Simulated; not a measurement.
# The hydrogen on a lattice site H_S in ZnS (F-43m) at charge 0

Aim: the structure, spin and electronic states of H_S in ZnS (F-43m) with charge 0. The model is a cell of 54 host atoms with 1 S taken out and 1 H put in.

Method: plane-wave PAW DFT, r2SCAN; relaxation and single points of a defect supercell.

### 1. The structure

The cell holds 54 atoms: 27 Zn, 26 S and 1 H. Its edges and angles: a = 11.435 Å, b = 11.435 Å, c = 11.435 Å, α = 60.0°, β = 60.0°, γ = 60.0°. It derives from ZnS (space group F-43m). Nearest the centre at fractional (0.250, 0.583, 0.583): H10 at 0.00 Å, Zn35 at 2.33 Å, Zn17 at 2.33 Å, Zn29 at 2.33 Å, Zn33 at 2.33 Å, S16 at 3.81 Å, S12 at 3.81 Å, S52 at 3.81 Å.

Structure file:

```xyz
54
Lattice="0.0000 8.0855 8.0855 8.0855 0.0000 8.0855 8.0855 8.0855 0.0000" Properties=species:S:1:pos:R:3 pbc="T T T"
Zn    0.0000    0.0000    0.0000
S     4.0427    4.0427    4.0427
Zn    2.6952    2.6952    0.0000
S     6.7379    6.7379    4.0427
Zn    5.3903    5.3903    0.0000
S     9.4331    9.4331    4.0427
Zn    2.6952    0.0000    2.6952
S     6.7379    4.0427    6.7379
Zn    5.3903    2.6952    2.6952
H     9.4331    6.7379    6.7379
Zn    8.0855    5.3903    2.6952
S    12.1282    9.4331    6.7379
Zn    5.3903    0.0000    5.3903
S     9.4331    4.0427    9.4331
Zn    8.0855    2.6952    5.3903
S    12.1282    6.7379    9.4331
Zn   10.7806    5.3903    5.3903
S    14.8234    9.4331    9.4331
Zn    0.0000    2.6952    2.6952
S     4.0427    6.7379    6.7379
Zn    2.6952    5.3903    2.6952
S     6.7379    9.4331    6.7379
Zn    5.3903    8.0855    2.6952
S     9.4331   12.1282    6.7379
Zn    2.6952    2.6952    5.3903
S     6.7379    6.7379    9.4331
Zn    5.3903    5.3903    5.3903
S     9.4331    9.4331    9.4331
Zn    8.0855    8.0855    5.3903
S    12.1282   12.1282    9.4331
Zn    5.3903    2.6952    8.0855
S     9.4331    6.7379   12.1282
Zn    8.0855    5.3903    8.0855
S    12.1282    9.4331   12.1282
Zn   10.7806    8.0855    8.0855
S    14.8234   12.1282   12.1282
Zn    0.0000    5.3903    5.3903
S     4.0427    9.4331    9.4331
Zn    2.6952    8.0855    5.3903
S     6.7379   12.1282    9.4331
Zn    5.3903   10.7806    5.3903
S     9.4331   14.8234    9.4331
Zn    2.6952    5.3903    8.0855
S     6.7379    9.4331   12.1282
Zn    5.3903    8.0855    8.0855
S     9.4331   12.1282   12.1282
Zn    8.0855   10.7806    8.0855
S    12.1282   14.8234   12.1282
Zn    5.3903    5.3903   10.7806
S     9.4331    9.4331   14.8234
Zn    8.0855    8.0855   10.7806
S    12.1282   12.1282   14.8234
Zn   10.7806   10.7806   10.7806
S    14.8234   14.8234   14.8234
```

The host's dielectric constants go in as inputs: 6.09 for the electrons alone, 9.21 with the ions, computed on the host (DFPT, PBEsol, on the r2SCAN cell), and a cell off the functional's own equilibrium shifts the ionic part.

The cell's shortest repeat is 11.4 Å.

The run is spin-polarised, with the moment locked to 1 μB.

### 2. Relaxing the atoms, r2SCAN

Random displacements of about 0.05 Å break the site symmetry at the start, so that the relaxation can reach a distorted minimum if there is one. Forces are taken at one point at (¼, ¼, ¼). The electron count is odd, so at least one spin is unpaired; this run locks the moment at 1 μB.

q0_M1.relax/input.yaml

```yaml
crystal:
  lattice:
    - [0.0, 2.69516123, 2.69516123]
    - [2.69516123, 0.0, 2.69516123]
    - [2.69516123, 2.69516123, 0.0]
  atoms:
    - { symbol: Zn, position: [0.0, 0.0, 0.0] }
    - { symbol: S, position: [0.75, 0.75, 0.75] }
  supercell: [3, 3, 3]
  defects: [{ substitution: { at: 9, symbol: H } }]
basis:
  ecutwfc: 500
  xc_grid: 2
hamiltonian:
  xc: r2scan
  pseudopotentials: { kind: paw, paw: { folder: soft_1 } }
kpoints:
  mp_grid: { grid: [1, 1, 1], shift: [0.25, 0.25, 0.25] }
magnetization:
  spin_polarized: true
  initial_magnetization: 1
  spin_locking: { lock_magnetization: hard }
scf:
  occupations: { method: fixed }
  max_iter: 80
output:
  forces: true
  charged_corrections: { epsilon: 6.09, static_epsilon: 9.21 }
relax:
  f_tol: 0.02
  max_steps: 80
  random_displacement: { amplitude: 0.05, seed: 5278 }
checkpoint:
  write: "../q0_M1.relax.run"
  compress: false
  write_wavefunctions: true
  write_every: 100000
```

Started as:

```
$ dft run input.yaml --threads 4 --pin off --max-ram 15073MiB --backend cpu --events-out ev --progress --plain --runs-dir out
```

Numbers of over 12 decimals in the logs are rounded to 6 here.

Output:

```text
[... repeated set-up lines and file paths are left out, and long positions are rounded to six places ...]
Warning: This run holds its total moment fixed (magnetization.spin_locking.lock_magnetization: hard) and mixes its density by anderson or broyden (scf.mixing.algorithm, typed or taken by auto). [...]
Engine: dft, aarch64-unknown-linux-gnu
Pseudopotentials: kind: paw
Pseudopotential: Zn, paw, valence charge 12, recommended cutoff 500 eV (meta_gga), soft_1/Zn.paw
Pseudopotential: S, paw, valence charge 6, recommended cutoff 500 eV (meta_gga), soft_1/S.paw
Pseudopotential: H, paw, valence charge 1, recommended cutoff 500 eV (meta_gga), soft_1/H.paw
Functional definition: r2SCAN
  parameter k0 = 0.174
  parameter k1 = 0.065
  parameter a1 = 4.9479
  exchange = r2scan_x(k0 = k0, k1 = k1, a1 = a1)
  correlation = r2scan_c
Crystal: 54 atoms, lattice volume = 1057.178 Å³
Basis set: ecut = 500 eV, 26813 PW (Γ), exchange–correlation on 180×180×180 points (8 copies of the dense FFT grid, shifted against one another)
Bands: 295, of which v1, the nominal top of the filled ones, is band 241 counted from 1 (240 counted from 0)
Symmetry: 1 space group operations
k-points: 1
Non-local potential: Zn, projectors of the file, l = 0: 2, l = 1: 2, l = 2: 3, l = 3: 1
Non-local potential: S, projectors of the file, l = 0: 2, l = 1: 2, l = 2: 1
Non-local potential: H, projectors of the file, l = 0: 2, l = 1: 1
PAW form: soft (Blöchl's): semilocal exchange-correlation on the pseudo side does not see the compensation charge
PAW frozen core: Zn, regenerated for the run's functional (the file was generated under x = pbe(κ = 0.804, μ = 0.219515), c = pbe(β = 0.066725))
PAW frozen core: S, regenerated for the run's functional (the file was generated under x = pbe(κ = 0.804, μ = 0.219515), c = pbe(β = 0.066725))
PAW one-centre angular grid: Zn, 590 points (default); XC on 160 Gauss nodes
PAW one-centre angular grid: S, 302 points (default); XC on 160 Gauss nodes
PAW one-centre angular grid: H, 302 points (default); XC on 160 Gauss nodes
Starting moments: Σ|m| = 1 μB on 54 of 54 sites
Initial wavefunctions: pseudopotential atomic-orbital guess
Functional: x = r2scan, c = r2scan; τ floored in thin density (d = 2e-4 eV/Å³)
SCF iter   1: F=—  HF=-113406.845481 eV  |F-HF|=—  |Δ(HF+E_count)|=         —  Δρ=2.74e-2 (↑2.55e-2 ↓2.74e-2)  dr2=1.67e1  dr2_τ=9.95e-2  dr2_m=3.50e-2  M=1.000 μB ∫|m|=1.004 μB  β_m=1.20  ethr=3.10e-3  ⟨swp⟩=5.0  Hψ=2152  notcnv=0  defer=102
preconditioner: auto → Resta (q_TF=auto, 2.393 Å⁻¹)  ε∞=5.5  [insulator: Δε(μ)=0.509 eV  Ē_g=11.849 eV  n_scr=258 (ndim 8)  ℏωp=25.0 eV  f_vac=0.001  ε∞_Penn≈5.5]
spin=Collinear: Resta preconditioning applied to the charge; magnetization (m = ρ↑ − ρ↓) channel mixes plain (no charge-response kernel on spin).
SCF iter   2: F=—  HF=-113405.483506 eV  |F-HF|=—  |Δ(HF+E_count)|=    1.36e0  Δρ=1.55e-2 (↑1.55e-2 ↓1.53e-2)  dr2=6.82e0  dr2_τ=1.20e-2  dr2_m=2.66e-3  M=1.000 μB ∫|m|=1.078 μB  β_m=1.20  ethr=3.10e-3  ⟨swp⟩=2.5  Hψ=981  notcnv=0  defer=102  κ⁻¹=1.0e0(r=1)
SCF iter   3: F=—  HF=-113405.269136 eV  |F-HF|=—  |Δ(HF+E_count)|=   2.14e-1  Δρ=5.70e-3 (↑5.57e-3 ↓5.70e-3)  dr2=1.26e0  dr2_τ=3.04e-3  dr2_m=3.85e-3  M=1.000 μB ∫|m|=1.120 μB  β_m=1.20  ethr=1.42e-3  ⟨swp⟩=3.5  Hψ=971  notcnv=0  defer=102  κ⁻¹=4.1e-2(r=2)
SCF iter   4: F=—  HF=-113405.266196 eV  |F-HF|=—  |Δ(HF+E_count)|=   2.94e-3  Δρ=2.23e-3 (↑1.89e-3 ↓2.23e-3)  dr2=1.33e-1  dr2_τ=7.75e-4  dr2_m=3.50e-3  M=1.000 μB ∫|m|=1.096 μB  β_m=1.20  ethr=2.61e-4  ⟨swp⟩=3.5  Hψ=1224  notcnv=0  defer=103  κ⁻¹=1.1e-2(r=3)
SCF iter   5: F=—  HF=-113405.311277 eV  |F-HF|=—  |Δ(HF+E_count)|=   4.51e-2  Δρ=1.48e-3 (↑1.48e-3 ↓1.39e-3)  dr2=6.14e-2  dr2_τ=2.85e-4  dr2_m=1.90e-4  M=1.000 μB ∫|m|=1.090 μB  β_m=1.20  ethr=2.76e-5  ⟨swp⟩=2.0  Hψ=610  notcnv=0  defer=105  κ⁻¹=1.9e-3(r=4)
SCF iter   6: F=—  HF=-113405.321717 eV  |F-HF|=—  |Δ(HF+E_count)|=   1.04e-2  Δρ=4.26e-4 (↑3.57e-4 ↓4.26e-4)  dr2=5.52e-3  dr2_τ=4.04e-5  dr2_m=2.37e-4  M=1.000 μB ∫|m|=1.088 μB  β_m=1.20  ethr=1.28e-5  ⟨swp⟩=3.0  Hψ=656  notcnv=0  defer=105  κ⁻¹=5.1e-4(r=5)
SCF iter   7: F=—  HF=-113405.323030 eV  |F-HF|=—  |Δ(HF+E_count)|=   1.31e-3  Δρ=2.63e-4 (↑2.61e-4 ↓2.63e-4)  dr2=2.30e-3  dr2_τ=1.28e-5  dr2_m=3.51e-5  M=1.000 μB ∫|m|=1.088 μB  β_m=1.20  ethr=1.15e-6  ⟨swp⟩=2.0  Hψ=769  notcnv=0  defer=105  κ⁻¹=6.6e-5(r=6)
SCF iter   8: F=—  HF=-113405.324101 eV  |F-HF|=—  |Δ(HF+E_count)|=   1.07e-3  Δρ=1.60e-4 (↑1.59e-4 ↓1.60e-4)  dr2=9.12e-4  dr2_τ=3.43e-6  dr2_m=1.29e-6  M=1.000 μB ∫|m|=1.091 μB  β_m=1.20  ethr=4.79e-7  ⟨swp⟩=2.5  Hψ=923  notcnv=0  defer=105  κ⁻¹=2.0e-5(r=7)
SCF iter   9: F=—  HF=-113405.324922 eV  |F-HF|=—  |Δ(HF+E_count)|=   8.21e-4  Δρ=9.32e-5 (↑9.32e-5 ↓8.13e-5)  dr2=2.10e-4  dr2_τ=7.34e-7  dr2_m=3.85e-6  M=1.000 μB ∫|m|=1.091 μB  β_m=1.20  ethr=1.90e-7  ⟨swp⟩=2.0  Hψ=922  notcnv=0  defer=105  κ⁻¹=4.6e-6(r=8)
SCF iter  10: F=—  HF=-113405.324969 eV  |F-HF|=—  |Δ(HF+E_count)|=   4.71e-5  Δρ=5.10e-5 (↑5.10e-5 ↓5.07e-5)  dr2=7.52e-5  dr2_τ=2.16e-7  dr2_m=1.66e-7  M=1.000 μB ∫|m|=1.090 μB  β_m=1.20  ethr=4.37e-8  ⟨swp⟩=2.5  Hψ=652  notcnv=0  defer=105  κ⁻¹=2.4e-6(r=8)
SCF iter  11: F=—  HF=-113405.324927 eV  |F-HF|=—  |Δ(HF+E_count)|=   4.24e-5  Δρ=1.82e-5 (↑1.80e-5 ↓1.82e-5)  dr2=1.10e-5  dr2_τ=3.82e-8  dr2_m=1.10e-7  M=1.000 μB ∫|m|=1.090 μB  β_m=1.20  ethr=1.56e-8  ⟨swp⟩=2.0  Hψ=629  notcnv=0  defer=105  κ⁻¹=2.6e-6(r=8)
SCF iter  12: F=-113405.324919 eV  HF=-113405.324913 eV  |F-HF|=5.91e-6  |Δ(HF+E_count)|=   1.39e-5  Δρ=1.03e-5 (↑1.03e-5 ↓1.02e-5)  dr2=1.35e-6  dr2_τ=1.03e-8  dr2_m=1.67e-8  M=1.000 μB ∫|m|=1.090 μB  ethr=2.08e-9  ⟨swp⟩=4.0  Hψ=1989  notcnv=0
SCF 1 converged in 12 iterations: F = -113405.324919 eV  dr2 = 1.35e-6
  greatest PAW one-centre occupation: 0.984 electrons in one spin orbital (limit 2), on the Zn atom at site 16 (counted from 0), in its partial waves of l = 2
relax step   1: F+E_penalty+E_count = -113405.32491891 eV  Δ(F+E_penalty+E_count) = +0.000e0 eV  max|allowed force component| = 7.735e-1 eV/Å  Δτ_max = 0.0000 Å  (12 SCF iters, dr2 threshold 1.00e-5 eV, accepted)
[... the SCF cycles and remarks between the steps are left out from here to the last step ...]
relax step   2: F+E_penalty+E_count = -113405.85639675 eV  Δ(F+E_penalty+E_count) = -5.315e-1 eV  max|allowed force component| = 4.777e-1 eV/Å  Δτ_max = 0.1152 Å  (8 SCF iters, dr2 threshold 3.74e-5 eV, accepted)
[...]
relax step  13: F+E_penalty+E_count = -113406.57701411 eV  Δ(F+E_penalty+E_count) = -5.854e-4 eV  max|allowed force component| = 2.060e-2 eV/Å  Δτ_max = 0.0126 Å  (8 SCF iters, accepted)
SCF iter   1: F=—  HF=-113406.575025 eV  |F-HF|=—  |Δ(HF+E_count)|=         —  Δρ=1.39e-4 (↑1.39e-4 ↓1.38e-4)  dr2=4.68e-4  dr2_τ=4.39e-4  dr2_m=5.20e-6  M=1.000 μB ∫|m|=1.132 μB  β_m=1.20  ethr=7.93e-7  ⟨swp⟩=5.0  Hψ=1485  notcnv=0  defer=105
SCF iter   2: F=—  HF=-113406.576611 eV  |F-HF|=—  |Δ(HF+E_count)|=   1.59e-3  Δρ=1.03e-4 (↑1.03e-4 ↓1.00e-4)  dr2=2.39e-4  dr2_τ=8.79e-7  dr2_m=4.07e-7  M=1.000 μB ∫|m|=1.132 μB  β_m=1.20  ethr=9.74e-8  ⟨swp⟩=2.5  Hψ=1130  notcnv=0  defer=105  κ⁻¹=1.0e0(r=1)
SCF iter   3: F=—  HF=-113406.576617 eV  |F-HF|=—  |Δ(HF+E_count)|=   5.70e-6  Δρ=7.12e-5 (↑7.03e-5 ↓7.12e-5)  dr2=1.22e-4  dr2_τ=3.80e-7  dr2_m=9.70e-8  M=1.000 μB ∫|m|=1.132 μB  β_m=1.20  ethr=4.97e-8  ⟨swp⟩=1.5  Hψ=491  notcnv=0  defer=103  κ⁻¹=3.8e-2(r=2)
SCF iter   4: F=—  HF=-113406.576645 eV  |F-HF|=—  |Δ(HF+E_count)|=   2.86e-5  Δρ=1.22e-5 (↑1.09e-5 ↓1.22e-5)  dr2=7.11e-6  dr2_τ=1.65e-8  dr2_m=2.08e-7  M=1.000 μB ∫|m|=1.132 μB  β_m=1.20  ethr=2.53e-8  ⟨swp⟩=2.0  Hψ=919  notcnv=0  defer=100  κ⁻¹=2.7e-3(r=3)
SCF iter   5: F=—  HF=-113406.577283 eV  |F-HF|=—  |Δ(HF+E_count)|=   6.38e-4  Δρ=7.68e-6 (↑7.48e-6 ↓7.68e-6)  dr2=3.38e-6  dr2_τ=5.77e-9  dr2_m=1.73e-8  M=1.000 μB ∫|m|=1.132 μB  β_m=1.20  ethr=1.48e-9  ⟨swp⟩=2.0  Hψ=906  notcnv=0  defer=100  κ⁻¹=1.7e-3(r=4)
SCF iter   6: F=—  HF=-113406.577284 eV  |F-HF|=—  |Δ(HF+E_count)|=   2.72e-7  Δρ=2.92e-6 (↑2.91e-6 ↓2.92e-6)  dr2=4.39e-7  dr2_τ=1.56e-9  dr2_m=8.49e-9  M=1.000 μB ∫|m|=1.132 μB  β_m=1.20  ethr=7.02e-10  ⟨swp⟩=2.5  Hψ=920  notcnv=0  defer=100  κ⁻¹=2.5e-4(r=5)
SCF iter   7: F=—  HF=-113406.577284 eV  |F-HF|=—  |Δ(HF+E_count)|=   1.53e-7  Δρ=1.48e-6 (↑1.41e-6 ↓1.48e-6)  dr2=9.27e-8  dr2_τ=3.54e-10  dr2_m=1.21e-9  M=1.000 μB ∫|m|=1.132 μB  β_m=1.20  ethr=2.08e-11  ⟨swp⟩=3.0  Hψ=2264  notcnv=0  κ⁻¹=7.6e-5(r=6)
SCF iter   8: F=-113406.577284 eV  HF=-113406.577284 eV  |F-HF|=1.18e-8  |Δ(HF+E_count)|=   4.82e-8  Δρ=7.25e-7 (↑7.25e-7 ↓7.03e-7)  dr2=2.49e-8  dr2_τ=8.34e-11  dr2_m=1.50e-10  M=1.000 μB ∫|m|=1.132 μB  ethr=1.93e-11  ⟨swp⟩=4.0  Hψ=1641  notcnv=0
SCF 14 converged in 8 iterations: F = -113406.577284 eV  dr2 = 2.49e-8
relax step  14: F+E_penalty+E_count = -113406.57728383 eV  Δ(F+E_penalty+E_count) = -2.697e-4 eV  max|allowed force component| = 9.171e-3 eV/Å  Δτ_max = 0.0075 Å  (8 SCF iters, accepted)
NSCF: frozen V_eff on 1 k-points
the band table was solved once a step of the walk had ended and its energy, with any forces and stress, was formed, with the checks that follow a solve (2627 applications of the Hamiltonian). They found nothing against the state; [...]
iter 1 solved again at ethr=5.17e-12 eV; its pass at ethr=3.10e-3 eV (dr2=2.49e-8 eV) is discarded
SCF iter   1: F=—  HF=-113406.577284 eV  |F-HF|=—  |Δ(HF+E_count)|=         —  Δρ=7.25e-7 (↑7.25e-7 ↓7.04e-7)  dr2=2.49e-8  dr2_τ=8.28e-11  dr2_m=1.50e-10  M=1.000 μB ∫|m|=1.132 μB  β_m=1.20  ethr=5.17e-12  ⟨swp⟩=2.0  Hψ=2119  notcnv=0
SCF iter   2: F=-113406.577284 eV  HF=-113406.577284 eV  |F-HF|=7.45e-9  |Δ(HF+E_count)|=   7.13e-9  Δρ=5.55e-7 (↑5.55e-7 ↓5.54e-7)  dr2=1.58e-8  dr2_τ=4.46e-11  dr2_m=9.93e-12  M=1.000 μB ∫|m|=1.132 μB  ethr=5.17e-12  ⟨swp⟩=3.0  Hψ=1430  notcnv=0
SCF 15 converged in 2 iterations: F = -113406.577284 eV  dr2 = 1.58e-8
NSCF: frozen V_eff on 1 k-points
the band table was solved once a step of the walk had ended and its energy, with any forces and stress, was formed, with the checks that follow a solve (1805 applications of the Hamiltonian). They found nothing against the state; [...]
SCF converged after 2 iterations
Stability not checked: this state was not tested for a lower state beside it, because the mixer in use, unlike msr1, does not test its closes by its own steps (another_mixer; see scf.mixing.algorithm and scf.lower_state_search)
Magnetization: 1.0000 μB (241.0000 up, 240.0000 down)
Absolute magnetization: 1.1483 μB (∫|ρ↑−ρ↓|, with the PAW one-centre terms)
Spin contamination: 0.0049 ħ² per cell (⟨S²⟩ above its minimum at these occupations)
Per-site moments (μB) at R_I (Å): [(-2.8747552742527883e-6, 0.959777), (0.00123225, 0.961547), (6.556448267189717e-5, 0.959390), [... 51 left out ...]
Free energy (F): -113406.577284 eV
Harris-Foulkes:  -113406.577284 eV  (|F-HF|=7.45e-9)
Internal energy: -113406.577284 eV  (E = F + TS)
E sigma→0 (E₀):  -113406.577284 eV
Fermi energy:    6.984006 (↑ 6.984006, ↓ 5.324658) eV
--- Per-component energies (eV) ---
  E_band       = -108.794659
  E_kinetic    = 6706.980027
  E_local      = -61416.562153  (includes V_loc(G=0)·N_el)
  E_nonlocal   = 23210.132539
  E_hartree    = 23484.097094
  E_xc         = -4077.498057
  E_vxc        = -3710.443712  (∫ρ·V_xc dr)
  E_paw        = -67786.120594  (= ΣΔE_a)
  E_vpaw       = -12047.170177  (= ΣTr[D̂ρ^β])
  E_aug_tail   = 0.001830  (compensation charges beyond the density's cutoff)
  E_vtau       = 180.073342  (kinetic-family band-sum trace: ∫τ·v_τ [+ j·A + Jᵃ·Aᵃ] dr)
  E_ewald      = -33519.823381
  E_core_change = -7.784590  (= ΣΔE_core)
  E_smearing   = -0.000000  (= −TS)
  E_closure    = 0.000000  (closes the sum)
  Σ components = -113406.577284   (vs F -113406.577284, Δ=0.00e0)
--- Forces (eV/Å), atoms counted from 1 ---
  atom   1  Zn     0.00077702    -0.00111417     0.00150683
  atom   2  S     -0.00356018    -0.00144766    -0.00320146
  [... 7 atoms left out ...]
  atom  10  H      0.00916852     0.00865400     0.00106254
  [... 1 atom left out ...]
  atom  12  S     -0.00067821     0.00096661    -0.00244376
  [... 3 atoms left out ...]
  atom  16  S      0.00175933     0.00120419    -0.00179845
  atom  17  Zn    -0.00359960    -0.00133506     0.00280874
  [... 10 atoms left out ...]
  atom  28  S      0.00229393     0.00109745    -0.00191635
  atom  29  Zn    -0.00020522    -0.00383232     0.00061499
  [... 3 atoms left out ...]
  atom  33  Zn    -0.00428139    -0.00491706     0.00012888
  [... 1 atom left out ...]
  atom  35  Zn    -0.00342403    -0.00065159     0.00351389
  [... 12 atoms left out ...]
  atom  48  S     -0.00066127     0.00437045    -0.00421871
  [... 3 atoms left out ...]
  atom  52  S     -0.00175746    -0.00182215    -0.00059060
  [... 2 atoms left out ...]
  max |Σ_I F_I| component: 3.93e-4 eV/Å
--- Band table (eV) ---
  k-point 0 ↑: bands = ["-8.1898", "-7.8153", "-7.6386", "-7.6157", [... 287 left out ...] "12.7014", "12.7707", "12.7774", "12.7979"]
  k-point 0 ↓: bands = ["-8.1792", "-7.8031", "-7.6224", "-7.6042", [... 287 left out ...] "12.7352", "12.7877", "12.7935", "12.8293"]
--- Relaxed structure (14 steps of the walk, 14 accepted, 0 SCFs on fresh bases) ---
  F+E_penalty+E_count = -113406.57728383 eV   max|allowed force component| = 9.171e-3 eV/Å
  atoms:
    - { symbol: Zn, position: [-0.001559, -0.002109, 0.001535] }
    - { symbol: S, position: [0.249377, 0.256762, 0.246691] }
    [... 7 atoms left out ...]
    - { symbol: H, position: [0.312789, 0.645871, 0.525501] }
    [... 1 atom left out ...]
    - { symbol: S, position: [0.254789, 0.587931, 0.900901] }
    [... 3 atoms left out ...]
    - { symbol: S, position: [0.248459, 0.922213, 0.580724] }
    - { symbol: Zn, position: [0.009244, 0.641317, 0.672484] }
    [... 10 atoms left out ...]
    - { symbol: S, position: [0.589055, 0.581619, 0.580729] }
    - { symbol: Zn, position: [0.308209, 0.342384, 0.672420] }
    [... 3 atoms left out ...]
    - { symbol: Zn, position: [0.337579, 0.670699, 0.350844] }
    [... 1 atom left out ...]
    - { symbol: Zn, position: [0.341363, 0.674569, 0.641986] }
    [... 12 atoms left out ...]
    - { symbol: S, position: [0.916308, 0.578512, 0.921248] }
    [... 3 atoms left out ...]
    - { symbol: S, position: [0.921526, 0.900199, 0.589147] }
    [... 2 atoms left out ...]
```

Elapsed: 12 min, on 4 threads of Arm Neoverse V2, shared host; peak memory 4.9 GiB; 48 min of CPU time.

Step by step:

| step | energy less that of the first step (eV) | largest force component (eV/Å) |
| --- | --- | --- |
| 1 | 0.0000 | 0.7735 |
| 2 | -0.5315 | 0.4777 |
| 3 | -0.8270 | 0.5175 |
| 4 | -1.0000 | 0.2611 |
| 5 | -1.0619 | 0.3483 |
| 6 | -1.1218 | 0.1374 |
| 7 | -1.1806 | 0.1327 |
| 8 | -1.1996 | 0.2928 |
| 9 | -1.2418 | 0.0545 |
| 10 | -1.2418 | 0.0541 |
| 11 | -1.2483 | 0.0621 |
| 12 | -1.2515 | 0.0341 |
| 13 | -1.2521 | 0.0206 |
| 14 | -1.2524 | 0.0092 |

The atoms that moved most (Å, from the sites as typed, ahead of the random displacement, the mean shift of all atoms taken out):

| atom | dx | dy | dz | length |
| --- | --- | --- | --- | --- |
| H10 | 0.038 | 0.038 | 1.010 | 1.012 |
| Zn33 | 0.174 | 0.174 | 0.064 | 0.254 |
| Zn17 | -0.158 | 0.120 | -0.133 | 0.239 |
| Zn29 | 0.120 | -0.158 | -0.133 | 0.239 |
| Zn35 | -0.136 | -0.136 | 0.126 | 0.230 |
| S8 | 0.100 | 0.100 | 0.072 | 0.159 |
| S22 | 0.085 | -0.087 | -0.097 | 0.155 |
| S52 | -0.086 | 0.085 | -0.097 | 0.155 |

The largest force component ends at 0.0092 eV/Å, within the tolerance of 0.02 eV/Å. The energy fell by 1.25 eV, counted from the randomly displaced start.

Neighbours of H10 at the end:

| atom | distance (Å) |
| --- | --- |
| Zn35 | 1.723 |
| Zn33 | 1.760 |
| Zn29 | 3.022 |
| Zn17 | 3.022 |
| S28 | 3.182 |
| S16 | 3.183 |
| S26 | 3.213 |
| S14 | 3.213 |

(Part 1 of 2 ends here.)

[Logs are printed without paths, hosts, clocks, repeated set-up lines and the standing remarks that a program may print on its own settings, such as how far it seeks lower states.]

[Hosts, paths, dates, database ids (printed as entryN), source tags and the programs' standing remarks are cut or masked in the printed files.]

[A defect's name tells the site on which it was built; relaxed atoms can leave that site.]

[For some hosts the program warned that the k-mesh of the response run may be too coarse for force constants and the static dielectric constant; such warnings are not shown here.]
